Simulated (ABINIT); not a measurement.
**A GW chain in ABINIT: SbSI (Pna2_1)**

Wanted: ground state, empty states, screening and self-energy for SbSI (Pna2_1).

Method: LDA and many-body steps on it, plane waves, in ABINIT 10.8.3.

**The experiments to reproduce.**

- Gap 2 eV: indirect gap from absorption edge; optical absorption (earlier work); 80 K; bulk crystal (crystal from earlier literature) (quoted in “Charge carrier coupling to the soft phonon mode in a ferroelectric semiconductor”, 2022, arxiv:2205.10960).

**1. The structure**

It takes space group Pna2_1 (No. 33, orthorhombic). Conventional cell: a = 9.151 Å, b = 10.703 Å, c = 4.143 Å, α = 90.00°, β = 90.00°, γ = 90.00°. Nearest to Sb lie 3 S at 2.49 to 2.78 Å and 2 I at 3.07 to 3.18 Å. S has 3 Sb at 2.49 to 2.78 Å nearest. Nearest to I lie 2 Sb at 3.07 to 3.18 Å. Farther neighbours and most contacts between anions are not listed.

The cell and positions are those that the Materials Project relaxed with its own functionals (PBE, PBE+U or r2SCAN), kept fixed. Spin-orbit coupling is left out unless a step names it.

**2. Ground state**

This step: ABINIT 10.8.3; DFT, LDA, plane waves, norm-conserving pseudopotentials.

The ground-state density comes first.

Contents of run.abi:

```
acell 3*1.0 Angstrom
rprim 
  9.150549000000 0.000000000000 0.000000000000
  0.000000000000 10.702902000000 0.000000000000
  0.000000000000 0.000000000000 4.143220000000
ntypat 3
znucl 51 16 53
natom 12
typat 1 1 1 1 2 2 2 2 3 3 3 3
xred 
  0.604376000000 0.377816000000 0.281016000000
  0.395624000000 0.622184000000 0.781016000000
  0.895624000000 0.877816000000 0.781016000000
  0.104376000000 0.122184000000 0.281016000000
  0.350023000000 0.459803000000 0.267326000000
  0.649977000000 0.540197000000 0.767326000000
  0.149977000000 0.959803000000 0.767326000000
  0.850023000000 0.040197000000 0.267326000000
  0.009848000000 0.682230000000 0.260958000000
  0.990152000000 0.317770000000 0.760958000000
  0.490152000000 0.182230000000 0.760958000000
  0.509848000000 0.817770000000 0.260958000000
pp_dirpath "pseudos"
pseudos "Sb.upf, S.upf, I.upf"
ecut 40
ngkpt 2 2 4
nshiftk 1
shiftk 0 0 0
kptopt 1
chksymbreak 0
nband 102
occopt 1
tolvrs 1e-08
nstep 60
prtwf 0
optforces 0
optstress 0
indata_prefix "in"
outdata_prefix "out"
tmpdata_prefix "tmp"
```

Launch:

```sh
> OMP_NUM_THREADS=1 mpirun -n 4 abinit run.abi > log
```

Numbers of over 12 decimals in the logs are rounded to 6 here.

Output:

```text
.Version 10.8.3 of ABINIT. v10.8.2 released Aug 2026.

 Symmetries : space group Pn a 2_1 (# 33); Bravais oP (primitive ortho.)
================================================================================
 Values of the parameters that define the memory need of the present run
     intxc =       0    ionmov =       0      iscf =       7    lmnmax =       6
     lnmax =       6     mgfft =     120  mpssoang =       3    mqgrid =    5759
     natom =      12  nloc_mem =       1    nspden =       1   nspinor =       1
    nsppol =       1      nsym =       4    n1xccc =    2501    ntypat =       3
    occopt =       1   xclevel =       1
-    mband =         102        mffmem =           1         mkmem =           3
       mpw =       33114          nfft =      576000          nkpt =          12
================================================================================
  Rough estimation (10% accuracy) of disk space for files :
================================================================================

--------------------------------------------------------------------------------
------------- Echo of variables that govern the present computation ------------
--------------------------------------------------------------------------------
 -outvars: echo values of preprocessed input variables --------
            acell      1.8897261259E+00  1.8897261259E+00  1.8897261259E+00 Bohr

      chksymbreak           0
             ecut      4.00000000E+01 Hartree
-          fftalg         312

              ixc       -1012
              kpt      0.00000000E+00  0.00000000E+00  0.00000000E+00
                       5.00000000E-01  0.00000000E+00  0.00000000E+00
                       0.00000000E+00  5.00000000E-01  0.00000000E+00
                       5.00000000E-01  5.00000000E-01  0.00000000E+00
                       0.00000000E+00  0.00000000E+00  2.50000000E-01
                       5.00000000E-01  0.00000000E+00  2.50000000E-01
                       0.00000000E+00  5.00000000E-01  2.50000000E-01
                       5.00000000E-01  5.00000000E-01  2.50000000E-01
                       0.00000000E+00  0.00000000E+00  5.00000000E-01
                       5.00000000E-01  0.00000000E+00  5.00000000E-01
                       0.00000000E+00  5.00000000E-01  5.00000000E-01
[...]
kptrlatt        2    0    0      0    2    0      0    0    4
          kptrlen      3.13182043E+01
P           mkmem           3
            natom          12
            nband         102
            ngfft         100     120      48
             nkpt          12
            nstep          60
             nsym           4
           ntypat           3
              occ      2.000000  2.000000  2.000000  2.000000  2.000000  2.000000
                       2.000000  2.000000  2.000000  2.000000  2.000000  2.000000
                       2.000000  2.000000  2.000000  2.000000  2.000000  2.000000
                       2.000000  2.000000  2.000000  2.000000  2.000000  2.000000
                       2.000000  2.000000  2.000000  2.000000  2.000000  2.000000
                       2.000000  2.000000  2.000000  2.000000  2.000000  2.000000
                       2.000000  2.000000  2.000000  2.000000  2.000000  2.000000
                       2.000000  2.000000  2.000000  2.000000  2.000000  2.000000
                       2.000000  2.000000  2.000000  2.000000  2.000000  2.000000
   [... 6 further rows ...]
                       2.000000  2.000000  0.000000  0.000000  0.000000  0.000000
                       0.000000  0.000000  0.000000  0.000000  0.000000  0.000000
        optforces           0
        optstress           0
            prtwf           0
            rprim      9.1505490000E+00  0.0000000000E+00  0.0000000000E+00
[...]
spgroup          33

           tolvrs      1.00000000E-08

             xred      6.0437600000E-01  3.7781600000E-01  2.8101600000E-01
[...]
znucl       51.00000   16.00000   53.00000

================================================================================

 chkinp: Checking input parameters for consistency.

================================================================================
== DATASET  1 ==================================================================
-   mpi_nproc: 4, omp_nthreads: 1 (-1 if OMP is not activated)

--- !DatasetInfo
iteration_state: {dtset: 1, }
dimensions: {natom: 12, nkpt: 12, mband: 102, nsppol: 1, nspinor: 1, nspden: 1, mpw: 33114, }
cutoff_energies: {ecut:  40.0, pawecutdg:  -1.0, }
electrons: {nelect:   1.84000000E+02, charge:   0.00000000E+00, occopt:   1.00000000E+00, tsmear:   1.00000000E-02, }

 Real(R)+Recip(G) space primitive vectors, cartesian coordinates (Bohr,Bohr^-1):
 R(1)= 17.2920315  0.0000000  0.0000000  G(1)=  0.0578301  0.0000000  0.0000000
 R(2)=  0.0000000 20.2255535  0.0000000  G(2)=  0.0000000  0.0494424  0.0000000
 R(3)=  0.0000000  0.0000000  7.8295511  G(3)=  0.0000000  0.0000000  0.1277212
 Unit cell volume ucvol=  2.7383143E+03 bohr^3
 Angles (23,13,12)=  9.00000000E+01  9.00000000E+01  9.00000000E+01 degrees

 getcut: wavevector=  0.0000  0.0000  0.0000  ngfft= 100 120  48
         ecut(hartree)=     40.000   => boxcut(ratio)=   2.03123

[...]
ETOT  1  -1543.7362143671    -1.544E+03 8.023E-01 7.791E+02
 ETOT  2  -1551.3078401924    -7.572E+00 2.956E-02 7.941E+02
 ETOT  3  -1551.3641601072    -5.632E-02 7.250E-03 7.392E+01
 ETOT  4  -1551.3668438094    -2.684E-03 4.144E-03 2.846E+01
 ETOT  5  -1551.3694222093    -2.578E-03 2.135E-03 4.447E+00
 ETOT  6  -1551.3697582191    -3.360E-04 1.383E-03 1.384E-01
 ETOT  7  -1551.3697700330    -1.181E-05 7.531E-04 1.910E-03
 ETOT  8  -1551.3697702580    -2.250E-07 1.030E-03 4.317E-04
 ETOT  9  -1551.3697702955    -3.749E-08 5.858E-04 5.460E-05
 ETOT 10  -1551.3697702982    -2.714E-09 6.465E-04 2.074E-06
 ETOT 11  -1551.3697702983    -4.002E-11 5.658E-04 4.028E-07
 ETOT 12  -1551.3697702983    -7.367E-11 4.607E-04 2.940E-08
 ETOT 13  -1551.3697702985    -1.050E-10 4.102E-04 1.340E-09

 At SCF step   13       vres2   =  1.34E-09 < tolvrs=  1.00E-08 =>converged.

--- !ResultsGS
iteration_state: {dtset: 1, }
comment   : Summary of ground state results
lattice_vectors:
- [ 17.2920315,   0.0000000,   0.0000000, ]
- [  0.0000000,  20.2255535,   0.0000000, ]
- [  0.0000000,   0.0000000,   7.8295511, ]
lattice_lengths: [  17.29203,   20.22555,    7.82955, ]
lattice_angles: [ 90.000,  90.000,  90.000, ] # degrees, (23, 13, 12)
lattice_volume:   2.7383143E+03
convergence: {deltae: -1.050E-10, res2:  1.340E-09, residm:  4.102E-04, diffor:  0.000E+00, }
etotal    :  -1.55136977E+03
entropy   :   0.00000000E+00
fermie    :   9.09395635E-02
cartesian_stress_tensor: null
pressure_GPa: null
xred      :
- [  6.0438E-01,   3.7782E-01,   2.8102E-01, Sb]
- [  3.9562E-01,   6.2218E-01,   7.8102E-01, Sb]
- [  8.9562E-01,   8.7782E-01,   7.8102E-01, Sb]
- [  1.0438E-01,   1.2218E-01,   2.8102E-01, Sb]
- [  3.5002E-01,   4.5980E-01,   2.6733E-01,  S]
- [  6.4998E-01,   5.4020E-01,   7.6733E-01,  S]
- [  1.4998E-01,   9.5980E-01,   7.6733E-01,  S]
- [  8.5002E-01,   4.0197E-02,   2.6733E-01,  S]
- [  9.8480E-03,   6.8223E-01,   2.6096E-01,  I]
- [  9.9015E-01,   3.1777E-01,   7.6096E-01,  I]
- [  4.9015E-01,   1.8223E-01,   7.6096E-01,  I]
- [  5.0985E-01,   8.1777E-01,   2.6096E-01,  I]
cartesian_forces: null
force_length_stats: {min: null, max: null, mean: null, }

 Integrated electronic density in atomic spheres:
 ------------------------------------------------
 Atom  Sphere_radius  Integrated_density
[...]
================================================================================

 ----iterations are completed or convergence reached----

 Mean square residual over all n,k,spin=   10.468E-07; max=  41.016E-05
 reduced coordinates (array xred) for   12 atoms
[...]
0.850023000000      0.040197000000      0.267326000000
       0.009848000000      0.682230000000      0.260958000000
       0.990152000000      0.317770000000      0.760958000000
       0.490152000000      0.182230000000      0.760958000000
       0.509848000000      0.817770000000      0.260958000000
 rms dE/dt=  0.0000E+00; max dE/dt=  0.0000E+00; dE/dt below (all hartree)
    1       0.000000000000      0.000000000000      0.000000000000
    2       0.000000000000      0.000000000000      0.000000000000
    3       0.000000000000      0.000000000000      0.000000000000
    4       0.000000000000      0.000000000000      0.000000000000
    5       0.000000000000      0.000000000000      0.000000000000
    6       0.000000000000      0.000000000000      0.000000000000
    7       0.000000000000      0.000000000000      0.000000000000
    8       0.000000000000      0.000000000000      0.000000000000
    9       0.000000000000      0.000000000000      0.000000000000
   10       0.000000000000      0.000000000000      0.000000000000
[...]
cartesian coordinates (angstrom) at end:
[...]
8      7.778177     0.430225     1.107590
    9      0.090115     7.301841     1.081206
   10      9.060434     3.401061     3.152816
   11      4.485160     1.950390     3.152816
   12      4.665389     8.752512     1.081206
 length scales=  1.889726125908  1.889726125908  1.889726125908 bohr
              =  1.000000000000  1.000000000000  1.000000000000 angstroms
 prteigrs : about to open file out_EIG
 Fermi (or HOMO) energy (hartree) =   0.09094   Average Vxc (hartree)=  -0.33954
 Eigenvalues (hartree) for nkpt=  12  k points:
 kpt#   1, nband=102, wtk=  0.06250, kpt=  0.0000  0.0000  0.0000 (reduced coord)
  -5.18565   -5.18565   -5.18565   -5.18564   -3.46314   -3.46314   -3.46314   -3.46314
  -3.46278   -3.46278   -3.46278   -3.46278   -3.46062   -3.46062   -3.46062   -3.46062
  -1.51774   -1.51774   -1.51774   -1.51774   -1.51761   -1.51761   -1.51761   -1.51761
  -1.51503   -1.51503   -1.51503   -1.51503   -1.51377   -1.51377   -1.51377   -1.51377
  -1.51326   -1.51326   -1.51326   -1.51326   -0.96203   -0.96201   -0.96198   -0.96197
  -0.96195   -0.96191   -0.96190   -0.96189   -0.96065   -0.96063   -0.96041   -0.96039
  -0.96026   -0.96025   -0.96020   -0.96017   -0.96000   -0.96000   -0.95983   -0.95983
  -0.40073   -0.39691   -0.34343   -0.33895   -0.33376   -0.33104   -0.32966   -0.32949
  -0.22655   -0.21974   -0.16351   -0.15569   -0.04921   -0.04641   -0.02588   -0.02204
  -0.00730   -0.00636    0.00278    0.00909    0.03242    0.03716    0.03742    0.04863
   0.04988    0.05682    0.05815    0.05884    0.05948    0.06129    0.06656    0.07189
   0.07428    0.07504    0.08252    0.08884    0.16148    0.16239    0.17869    0.18226
   0.18640    0.18656    0.19129    0.19796    0.22078    0.23115
 prteigrs : prtvol=0 or 1, do not print more k-points.

--- !EnergyTerms
iteration_state     : {dtset: 1, }
comment             : Components of total free energy in Hartree
kinetic             :  6.00333112579164E+02
hartree             :  5.67025347083634E+02
xc                  : -2.70924844375418E+02
Ewald energy        : -6.89872279033095E+02
psp_core            :  2.04475664146660E+01
local_psp           : -1.61230095773193E+03
non_local_psp       : -1.66077715235475E+02
total_energy        : -1.55136977029845E+03
total_energy_eV     : -4.22149220299300E+04
band_energy         : -2.29547582749348E+02

== END DATASET(S) ==============================================================
================================================================================

 -outvars: echo values of variables after computation  --------
           etotal     -1.5513697703E+03
            nband         102
             nkpt          12
          spgroup          33
 [... the other variables as echoed above ...]

 Calculation completed.
```

The job ended after 13 min (4 MPI ranks of Arm Neoverse V1, shared host; peak memory 1.3 GiB; 53 min of CPU time).

Numbers from this step:

| Quantity | Value |
| --- | --- |
| total energy | -42214.9220 eV |
| gap | 1.625 eV |
| k of the valence top | 0.5, 0, 0 |
| k of the conduction bottom | 0.5, 0.5, 0 |
| least direct gap | 1.670 eV |

The gap is indirect, with the least direct gap 0.04 eV higher.

**3. Empty states on the mesh, 2×1×4 mesh, 267 bands**

The sums over transitions need many empty states on a uniform mesh; this step solves for them.

Edit run.abi of step 2 so:

```diff
@@ -25,3 +25,3 @@
 ecut 40
-ngkpt 2 2 4
+ngkpt 2 1 4
 nshiftk 1
@@ -30,9 +30,10 @@
 chksymbreak 0
-nband 102
-occopt 1
-tolvrs 1e-08
+iscf -2
+irdden 1
+istwfk *1
+nband 267
+nbdbuf 24
+tolwfr 1e-09
 nstep 60
-prtwf 0
-optforces 0
-optstress 0
+prtvol 0
 indata_prefix "in"
```

Output:

```text
.Version 10.8.3 of ABINIT. v10.8.2 released Aug 2026.

 Symmetries : space group Pn a 2_1 (# 33); Bravais oP (primitive ortho.)
[... echo of the input left out ...]
== DATASET  1 ==================================================================
-   mpi_nproc: 4, omp_nthreads: 1 (-1 if OMP is not activated)

--- !DatasetInfo
iteration_state: {dtset: 1, }
dimensions: {natom: 12, nkpt: 6, mband: 267, nsppol: 1, nspinor: 1, nspden: 1, mpw: 33148, }
cutoff_energies: {ecut:  40.0, pawecutdg:  -1.0, }
electrons: {nelect:   1.84000000E+02, charge:   0.00000000E+00, occopt:   1.00000000E+00, tsmear:   1.00000000E-02, }

 Real(R)+Recip(G) space primitive vectors, cartesian coordinates (Bohr,Bohr^-1):
 R(1)= 17.2920315  0.0000000  0.0000000  G(1)=  0.0578301  0.0000000  0.0000000
 R(2)=  0.0000000 20.2255535  0.0000000  G(2)=  0.0000000  0.0494424  0.0000000
 R(3)=  0.0000000  0.0000000  7.8295511  G(3)=  0.0000000  0.0000000  0.1277212
 Unit cell volume ucvol=  2.7383143E+03 bohr^3
 Angles (23,13,12)=  9.00000000E+01  9.00000000E+01  9.00000000E+01 degrees

 getcut: wavevector=  0.0000  0.0000  0.0000  ngfft= 100 120  48
         ecut(hartree)=     40.000   => boxcut(ratio)=   2.03123

--- Pseudopotential description ------------------------------------------------
- Sb Generated using ONCVPSP code by D. R. Hamann
- 51.00000  23.00000  180309                  znucl, zion, pspdat
12 -1012 2 -1 1416                            pspcod,pspxc,lmax,lloc,mmax
     nproj     2     2     2
  pspatm : epsatm=   28.31692806
         --- l  ekb(1:nproj) -->
             0    9.526597   -0.496072
             1    3.688000   -0.447498
             2   -2.897051   -0.798973
 pspatm: atomic psp has been read  and splines computed

- S Generated using ONCVPSP code by D. R. Hamann
- 16.00000   6.00000  180309                  znucl, zion, pspdat
12 -1012 2 -1 1132                            pspcod,pspxc,lmax,lloc,mmax
     nproj     2     2     2
  pspatm : epsatm=    8.64647033
         --- l  ekb(1:nproj) -->
[...]
pspatm: atomic psp has been read  and splines computed

- I Generated using ONCVPSP code by D. R. Hamann
- 53.00000  17.00000  201210                  znucl, zion, pspdat
12 -1012 2 -1 1182                            pspcod,pspxc,lmax,lloc,mmax
     nproj     2     2     2
  pspatm : epsatm=   39.11250345
         --- l  ekb(1:nproj) -->
[...]
pspatm: atomic psp has been read  and splines computed

--------------------------------------------------------------------------------

================================================================================
 prteigrs : about to open file out_EIG
 Non-SCF case, kpt    1 (  0.00000  0.00000  0.00000), residuals and eigenvalues=
  4.28E-10  4.28E-10  3.41E-10  3.46E-10  7.17E-10  6.88E-10  8.33E-10  5.26E-10
  6.63E-10  8.48E-10  7.06E-10  8.75E-10  8.16E-10  6.84E-10  6.03E-10  8.15E-10
[...]
-3.4631E+00 -3.4631E+00 -3.4628E+00 -3.4628E+00 -3.4628E+00 -3.4628E+00
 -3.4606E+00 -3.4606E+00 -3.4606E+00 -3.4606E+00 -1.5177E+00 -1.5177E+00
[...]
1.1152E+00  1.1218E+00  1.1242E+00  1.1332E+00  1.1340E+00  1.1365E+00
  1.1426E+00  1.1463E+00  1.1489E+00  1.1517E+00  1.1533E+00  1.1585E+00
[...]
prteigrs : prtvol=0 or 1, do not print more k-points.

--- !ResultsGS
iteration_state: {dtset: 1, }
comment   : Summary of ground state results
lattice_vectors:
- [ 17.2920315,   0.0000000,   0.0000000, ]
- [  0.0000000,  20.2255535,   0.0000000, ]
- [  0.0000000,   0.0000000,   7.8295511, ]
lattice_lengths: [  17.29203,   20.22555,    7.82955, ]
lattice_angles: [ 90.000,  90.000,  90.000, ] # degrees, (23, 13, 12)
lattice_volume:   2.7383143E+03
convergence: {deltae:  0.000E+00, res2:  0.000E+00, residm:  9.988E-10, diffor:  0.000E+00, }
etotal    :  -1.55136977E+03
entropy   :   0.00000000E+00
fermie    :   9.09395635E-02
cartesian_stress_tensor: null
pressure_GPa: null
xred      :
- [  6.0438E-01,   3.7782E-01,   2.8102E-01, Sb]
- [  3.9562E-01,   6.2218E-01,   7.8102E-01, Sb]
- [  8.9562E-01,   8.7782E-01,   7.8102E-01, Sb]
- [  1.0438E-01,   1.2218E-01,   2.8102E-01, Sb]
- [  3.5002E-01,   4.5980E-01,   2.6733E-01,  S]
- [  6.4998E-01,   5.4020E-01,   7.6733E-01,  S]
- [  1.4998E-01,   9.5980E-01,   7.6733E-01,  S]
- [  8.5002E-01,   4.0197E-02,   2.6733E-01,  S]
- [  9.8480E-03,   6.8223E-01,   2.6096E-01,  I]
- [  9.9015E-01,   3.1777E-01,   7.6096E-01,  I]
- [  4.9015E-01,   1.8223E-01,   7.6096E-01,  I]
- [  5.0985E-01,   8.1777E-01,   2.6096E-01,  I]
cartesian_forces: null
force_length_stats: {min: null, max: null, mean: null, }

 Integrated electronic density in atomic spheres:
 ------------------------------------------------
 Atom  Sphere_radius  Integrated_density
[...]
================================================================================

 ----iterations are completed or convergence reached----

 Mean square residual over all n,k,spin=   53.602E-11; max=  99.876E-11
 reduced coordinates (array xred) for   12 atoms
[...]
0.509848000000      0.817770000000      0.260958000000

 cartesian coordinates (angstrom) at end:
    1      5.530372     4.043728     1.164311
    2      3.620177     6.659174     3.235921
    3      8.195451     9.395179     3.235921
[...]
11      4.485160     1.950390     3.152816
   12      4.665389     8.752512     1.081206
 length scales=  1.889726125908  1.889726125908  1.889726125908 bohr
              =  1.000000000000  1.000000000000  1.000000000000 angstroms
 prteigrs : about to open file out_EIG
 Eigenvalues (hartree) for nkpt=   6  k points:
 kpt#   1, nband=267, wtk=  0.12500, kpt=  0.0000  0.0000  0.0000 (reduced coord)
[...]
1.10221    1.10344    1.11261    1.11435    1.11518    1.12175    1.12417    1.13324
   1.13396    1.13649    1.14264    1.14627    1.14891    1.15174    1.15325    1.15849
   1.16139    1.16160    1.16663
 prteigrs : prtvol=0 or 1, do not print more k-points.

== END DATASET(S) ==============================================================
================================================================================

 -outvars: echo values of variables after computation  --------
            nband         267
             nkpt           6
          spgroup          33
 [... the other variables as echoed above ...]

 Calculation completed.
```

Run time: 22 min. Hardware: 4 MPI ranks; peak memory 1.6 GiB; 88 min of CPU time.

This step gave:

```yaml
gap: 1.919 eV
k_of_the_valence_top: 0.5, 0, 0
k_of_the_conduction_bottom: 0, 0, 0
least_direct_gap: 1.977 eV
k_points_computed: 6
lowest_point_of_the_top_converged_band_above_the_valence_top: 25.95 eV
```

On this mesh the gap is 1.919 eV. The earlier step found 1.625 eV, so this mesh misses an edge.

[end of part 1 of 2]

[Paths, hosts, dates, memory and timing lines, banners, echoed tables and standing remarks are left out of the program output.]

[Logs are printed without paths, hosts, clocks, repeated set-up lines and the standing remarks that a program may print on its own settings, such as how far it seeks lower states.]

[Runs of the session that timed out or met a known fault of the program may be left out.]

[Hosts, paths, dates, database ids (printed as entryN), source tags and the programs' standing remarks are cut or masked in the printed files.]

[G0W0 gaps are taken among the corrected bands and points alone; a level outside them can change the order at an edge.]

[Where the unnamed code stands beside ABINIT at settings called matched, ABINIT's density can come from a denser mesh and the files from another edition; pairs whose starting gaps differed by over 0.03 eV were left out, so agreement reads better than it is.]
